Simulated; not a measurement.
# Quasiparticle gap of BiSI (Pnma), part 2 of 3

Wanted: the gap of BiSI (Pnma) with a many-body correction, and the time that it takes.

LDA, then G0W0 on it, plane waves, PAW. Known limits of the many-body steps: finite bands, screening cutoff and k mesh; no spin-orbit coupling in G0W0; screening cutoff under 40 eV in some runs.

So far. Step 2 (Bands along the symmetry lines): Over mesh and path the gap is 1.620 eV, from k = (0.000, 0.000, 0.400) to k = (0.300, 0.000, 0.500). The least direct gap found is 1.675 eV, at k = (0.000, 0.000, 0.400). On the 4×6×2 mesh alone the same run gives 1.658 eV, so that mesh misses an edge of LDA: 1.658 − 1.620 = +0.038 eV.

The database entry behind the starting cell differs from later determinations by our own check (about 0.6 % short), so it need not match the best structure at ambient conditions.

## 3. The quasiparticle correction

G0W0 replaces the xc potential by a self-energy built once from the orbitals of the start. Levels are corrected in the window of bands that the input names, at points of the mesh.

This step: G0W0 on LDA, plane waves, PAW.

Input file input.yaml:

```yaml
crystal:
  lattice:
    - [8.46, 0.0, 0.0]
    - [0.0, 4.14, 0.0]
    - [0.0, 0.0, 10.15]
  atoms:
    - { symbol: Bi, position: [0.1320060438, 0.25, 0.8749176334] }
    - { symbol: Bi, position: [0.8679939562, 0.75, 0.1250823666] }
    - { symbol: Bi, position: [0.6320060438, 0.25, 0.6250823666] }
    - { symbol: Bi, position: [0.3679939562, 0.75, 0.3749176334] }
    - { symbol: S, position: [0.8388815595, 0.25, 0.9515667406] }
    - { symbol: S, position: [0.1611184405, 0.75, 0.0484332594] }
    - { symbol: S, position: [0.3388815595, 0.25, 0.5484332594] }
    - { symbol: S, position: [0.6611184405, 0.75, 0.4515667406] }
    - { symbol: I, position: [0.5138404641, 0.25, 0.16973539] }
    - { symbol: I, position: [0.4861595359, 0.75, 0.83026461] }
    - { symbol: I, position: [1.0138404641, 0.25, 0.33026461] }
    - { symbol: I, position: [-0.0138404641, 0.75, 0.66973539] }
kpoints:
  mp_grid: { grid: [2, 4, 2] }
hamiltonian:
  xc: lda
scf:
  occupations: { method: fixed }
gw:
  n_empty_bands: 1061
  ecut_chi: 120.0
  qp_bands: [v4, c4]
  qp_kpoints: band_edges
  screening: { model: contour_deformation }
```

Command:

```console
$ dft run input.yaml --threads 3 --pin off --max-ram 92160MiB --backend cuda --events-out ev --progress --plain --runs-dir out --devices 1 --max-vram 13GiB
```

Numbers of over 12 decimals in the logs are rounded to 6 here.

Log:

```text
GPUs: using 1 of 1 available (devices: 1).
[...]
GPU FFT provider: cuFFT
GPU libraries: cuBLAS 13.8.2, cuFFT 12.4.0, cuSOLVER 12.3.4
Crystal: 12 atoms, lattice volume = 355.498 Å³
Basis set: ecut = 420 eV, 6893 PW (Γ)
Bands: 92, of which v1, the nominal top of the filled ones, is band 76 counted from 1 (75 counted from 0)
Symmetry: 8 space group operations
[...]
k-points: 12 of 16
[...]
GPU buffer pool allocated for 129600 grid points (all kernels)
[...]
SCF iter   1: F=—  HF=-81250.024485 eV  |F-HF|=—  |Δ(HF+E_count)|=         —  Δρ=5.51e-3  dr2=1.30e-1  ethr=1.77e-3  ⟨swp⟩=5.2  Hψ=3893  notcnv=0  defer=160
[...]
SCF iter   7: F=-81249.991143 eV  HF=-81249.991143 eV  |F-HF|=4.45e-9  |Δ(HF+E_count)|=   3.01e-8  Δρ=1.98e-6  dr2=1.66e-8  ethr=6.58e-11  ⟨swp⟩=15.3  Hψ=5626  notcnv=0
SCF 1 converged in 7 iterations: F = -81249.991143 eV  dr2 = 1.66e-8
[...]
NSCF: frozen V_eff on 12 k-points
the band table was solved once the SCF had ended and its energy, with any forces and stress, was formed, with the checks that follow a solve (4775 applications of the Hamiltonian). They found nothing against the state; the energy, forces and stress were not computed again (output.eigenvalues in the input reference)
[...]
G₀W₀ screening: q 1/12
[... further progress lines ...]
SCF converged after 7 iterations
Free energy (F): -81249.991143 eV
[...]
Internal energy: -81249.991143 eV  (E = F + TS)
E sigma→0 (E₀):  -81249.991143 eV
Fermi energy:    7.221042 eV
[...]
--- Band table (eV; the first three rows and the last of 12) ---
  k-point 0: bands = [... 72 lower, 6.6142, 6.6864, 6.8691, 6.8976, 9.1580, 9.2981, 9.7119, 9.7994, ... 12 higher]
  k-point 1: bands = [... 72 lower, 6.7622, 6.7622, 7.2210, 7.2210, 8.9928, 8.9928, 9.6149, 9.6149, ... 12 higher]
  k-point 2: bands = [... 72 lower, 6.8231, 7.0033, 7.0862, 7.0909, 9.5004, 9.9413, 9.9605, 9.9941, ... 12 higher]
  k-point 11: bands = [... 72 lower, 6.7849, 6.7849, 6.7849, 6.7849, 9.9025, 9.9025, 9.9025, 9.9025, ... 12 higher]
--- G₀W₀: contour deformation, 7 samples at zero and on the imaginary axis and 1 off it, 16 q-points, 1061 empty bands' worth ---
  eigenvalues of the whole cell's RPA ε∞ on this k-mesh (on a slab, of 1 + 4πα/V) = 8.1466, 10.6661, 13.0564; static W/v taken at q = 0 is 0.094468
  bands read: the sum over 1137 bands ends inside a degenerate multiplet in 10 slots, whose members it reads at an even weight; the widest, k=10: bands 1137 to 1140 (counted from 1) at 1/4 each
  gw.qp_kpoints: band_edges: 11 of 12 stored k-points solved, in 1 pass; an edge of the gap read off the rows below is read off those points alone
    valence top: of the k-points left out ik 10 came nearest to being solved in a further pass, in band 73 (counted from 1, as in the quasiparticle table): it holds the edge there only if its correction is more favourable than any solved in that band by at least 0.544 eV; those differ by 0.117 eV
    conduction bottom: of the k-points left out ik 10 came nearest to being solved in a further pass, in band 77 (counted from 1, as in the quasiparticle table): it holds the edge there only if its correction is more favourable than any solved in that band by at least 1.128 eV; those differ by 0.107 eV
    ik  band        ε_KS         Σx   Σc(E_QP)       V_xc       Z   E_QP_lin       E_QP  E_QP is
     0    73      6.6142   -17.4605     1.8563   -15.1853  0.7387     6.1911     6.1954  root
     0    74      6.6864   -17.5676     1.8428   -15.3155  0.7385     6.2732     6.2771  root
     0    75      6.8691   -17.4450     1.8995   -15.1759  0.7342     6.4965     6.4995  root
     0    76      6.8976   -17.1214     1.6778   -15.1193  0.7371     6.5711     6.5733  root
     0    77      9.1580   -10.6425    -3.2034   -14.1495  0.7714     9.4627     9.4615  root
     0    78      9.2981   -10.5391    -3.3838   -14.3049  0.7676     9.6821     9.6800  root
     0    79      9.7119   -10.3104    -3.5768   -14.3137  0.7668    10.1412    10.1384  root
     0    80      9.7994   -10.3140    -3.6329   -14.3334  0.7628    10.1886    10.1859  root
     1    73      6.7622   -17.5397     1.8148   -15.3083  0.7408     6.3416     6.3456  root
     1    74      6.7622   -17.5397     1.8148   -15.3083  0.7408     6.3416     6.3456  root
     1    75      7.2210   -17.5267     1.6130   -15.5471  0.7429     6.8518     6.8544  root
     1    76      7.2210   -17.5267     1.6130   -15.5471  0.7429     6.8518     6.8544  root
     1    77      8.9928    -9.8570    -3.4294   -13.6460  0.7764     9.3542     9.3524  root
     1    78      8.9928    -9.8570    -3.4294   -13.6460  0.7764     9.3542     9.3524  root
     1    79      9.6149    -9.9294    -3.6504   -13.9875  0.7673    10.0252    10.0225  root
     1    80      9.6149    -9.9294    -3.6504   -13.9875  0.7673    10.0252    10.0225  root
     2    73      6.8231   -17.4194     1.7484   -15.3437  0.7351     6.4937     6.4960  root
     2    74      7.0033   -17.7304     1.7347   -15.6361  0.7393     6.6410     6.6436  root
     2    75      7.0862   -17.7379     1.6962   -15.6466  0.7434     6.6879     6.6911  root
     2    76      7.0909   -17.4827     1.4684   -15.6823  0.7466     6.7568     6.7589  root
     2    77      9.5004   -10.3224    -3.4573   -14.1284  0.7694     9.8510     9.8491  root
     2    78      9.9413   -10.3061    -3.6798   -14.4249  0.7679    10.3836    10.3804  root
     2    79      9.9605    -9.7254    -3.7607   -13.8848  0.7669    10.3621    10.3591  root
     2    80      9.9941   -10.0926    -3.7029   -14.2140  0.7687    10.4155    10.4126  root
     3    73      6.5488   -17.2185     1.8068   -15.0601  0.7343     6.1943     6.1971  root
     3    74      6.5488   -17.2185     1.8068   -15.0601  0.7343     6.1943     6.1971  root
     3    75      6.7975   -17.4633     1.6994   -15.4119  0.7398     6.4430     6.4456  root
     3    76      6.7975   -17.4633     1.6994   -15.4119  0.7398     6.4430     6.4456  root
     3    77      9.6056   -10.0135    -3.5559   -13.9621  0.7686    10.0006     9.9983  root
     3    78      9.6056   -10.0135    -3.5559   -13.9621  0.7686    10.0006     9.9983  root
     3    79      9.9324   -10.3362    -3.6901   -14.4275  0.7634    10.3366    10.3336  root
     3    80      9.9324   -10.3362    -3.6901   -14.4275  0.7634    10.3366    10.3336  root
     4    73      6.4915   -17.3136     1.9742   -14.9395  0.7316     6.0876     6.0916  root
     4    74      6.4915   -17.3136     1.9742   -14.9395  0.7316     6.0876     6.0916  root
     4    75      6.5741   -17.1826     1.8494   -14.9312  0.7362     6.1681     6.1722  root
     4    76      6.5741   -17.1826     1.8494   -14.9312  0.7362     6.1681     6.1722  root
     4    77      9.5484    -9.8799    -3.5182   -13.7561  0.7669     9.9084     9.9064  root
     4    78      9.5484    -9.8799    -3.5182   -13.7561  0.7669     9.9084     9.9064  root
     4    79     10.4264    -9.8348    -3.9597   -14.2374  0.7588    10.8734    10.8693  root
     4    80     10.4264    -9.8348    -3.9597   -14.2374  0.7588    10.8734    10.8693  root
[...]
9    77      9.5973   -10.2099    -3.5811   -14.1781  0.7680     9.9867     9.9843  root
     9    78      9.5973   -10.2099    -3.5811   -14.1781  0.7680     9.9867     9.9843  root
     9    79     10.4021   -10.5287    -3.8094   -14.7628  0.7551    10.8307    10.8267  root
     9    80     10.4021   -10.5287    -3.8094   -14.7628  0.7551    10.8307    10.8267  root
    11    73      6.7849   -17.3598     1.7844   -15.1723  0.7393     6.3781     6.3819  root
    11    74      6.7849   -17.3598     1.7844   -15.1723  0.7393     6.3781     6.3819  root
    11    75      6.7849   -17.3598     1.7844   -15.1723  0.7393     6.3781     6.3819  root
    11    76      6.7849   -17.3598     1.7844   -15.1723  0.7393     6.3781     6.3819  root
    11    77      9.9025    -9.8528    -3.6781   -13.9352  0.7653    10.3097    10.3069  root
    11    78      9.9025    -9.8528    -3.6781   -13.9352  0.7653    10.3097    10.3069  root
    11    79      9.9025    -9.8528    -3.6781   -13.9352  0.7653    10.3097    10.3069  root
    11    80      9.9025    -9.8528    -3.6781   -13.9352  0.7653    10.3097    10.3069  root
```

Wall time 2.2 min (1 × NVIDIA H100 80GB HBM3 (shared by 6 runs) with 3 threads of AMD EPYC 7R13 (Zen 3), shared host); peak memory 5 GiB; 4.2 min of CPU time.

Numbers from this step:

```
bands summed                                    : 1137
RPA ε∞ on this mesh (eigenvalues)               : 8.147, 10.67, 13.06
plane waves in the screening matrix             : 1063
q-points in the mesh                            : 16
G0W0 gap over the corrected points              : 2.475 eV
k of the valence top                            : 0, 0, -0.5
k of the conduction bottom                      : -0.5, 0, -0.5
starting gap on the mesh                        : 1.706 eV
Z at the valence top                            : 0.7429
Z at the conduction bottom                      : 0.7788
least direct G0W0 gap over the corrected points : 2.498 eV
```

Over 11 of 12 irreducible mesh points the G0W0 gap is 2.475 eV, from k = (0.000, 0.000, -0.500) to k = (-0.500, 0.000, -0.500). The LDA gap of this run on the mesh is 1.706 eV. The two states that bound the G0W0 gap lie that far apart at the start, so the correction of the gap is 2.475 − 1.706 = +0.769 eV. The start of this run differs from the step before in mesh (4×6×2 and 2×4×2).

Labels follow the order of the start: v1 is the top filled band, c1 the lowest empty one; levels that stay degenerate share a row, the window can cut a multiplet, doubted levels are not marked in this list, bands outside the window were not corrected, and the list may be a part of the corrected levels. The levels before and after the correction (eV, zero at the valence-band top of each column):

```
           conduction bottom  valence top
Kohn-Sham               1.71         0.00
     G0W0               2.48         0.00
```

|  | level | occupation | energy (eV) |
| --- | --- | --- | --- |
| Kohn-Sham | (0 0 -0.5) v3 | 2 | -0.459 |
| Kohn-Sham | (0 0 -0.5) v2-v1 | 2 | 0.000 |
| Kohn-Sham | (0 0 -0.5) c1-c2 | 0 | 1.772 |
| Kohn-Sham | (0 0 -0.5) c3 | 0 | 2.394 |
| Kohn-Sham | (-0.5 0 -0.5) v3 | 2 | -0.208 |
| Kohn-Sham | (-0.5 0 -0.5) v2-v1 | 2 | -0.153 |
| Kohn-Sham | (-0.5 0 -0.5) c1-c2 | 0 | 1.706 |
| Kohn-Sham | (-0.5 0 -0.5) c3 | 0 | 2.457 |
| G0W0 | (0 0 -0.5) v3 | 2 | -0.509 |
| G0W0 | (0 0 -0.5) v2-v1 | 2 | 0.000 |
| G0W0 | (0 0 -0.5) c1-c2 | 0 | 2.498 |
| G0W0 | (0 0 -0.5) c3 | 0 | 3.168 |
| G0W0 | (-0.5 0 -0.5) v3 | 2 | -0.211 |
| G0W0 | (-0.5 0 -0.5) v2-v1 | 2 | -0.156 |
| G0W0 | (-0.5 0 -0.5) c1-c2 | 0 | 2.475 |
| G0W0 | (-0.5 0 -0.5) c3 | 0 | 3.196 |

The parts of the quasiparticle energy for the two states that bound the G0W0 gap, in eV on the run's own scale (QP = start + Σx + Σc − Vxc, with Σc at the quasiparticle energy):

```
             edge                        k  band  start       Σx      Σc      Vxc      Z     QP
      valence top   (0.000, 0.000, -0.500)    75  7.221  −17.527   1.613  −15.547  0.743  6.854
conduction bottom  (-0.500, 0.000, -0.500)    77  8.927   −9.975  −3.503  −13.881  0.779  9.329
```

(Continued in part 3 of 3.)

[Paths, hosts, dates, memory and timing lines, banners, echoed tables and standing remarks are left out of the program output.]

[Logs are printed without paths, hosts, clocks, repeated set-up lines and the standing remarks that a program may print on its own settings, such as how far it seeks lower states.]

[Runs of the session that timed out or met a known fault of the program may be left out.]

[Cells called generated may have been cut or substituted from an entry of the Crystallography Open Database or the Materials Project.]

[Hosts, paths, dates, database ids (printed as entryN), source tags and the programs' standing remarks are cut or masked in the printed files.]

[Where an RPA ε∞ is given, it is that of the G0W0 mesh and is not shown converged in it. Names of k-points follow the symmetry that the program found, which can be lower than the space group named. Band edges on a path are those of the sampled points; other points can move an edge, and change direct to indirect where valleys lie close.]

[Hybrid gaps are those of their k-mesh and are not shown converged in it.]
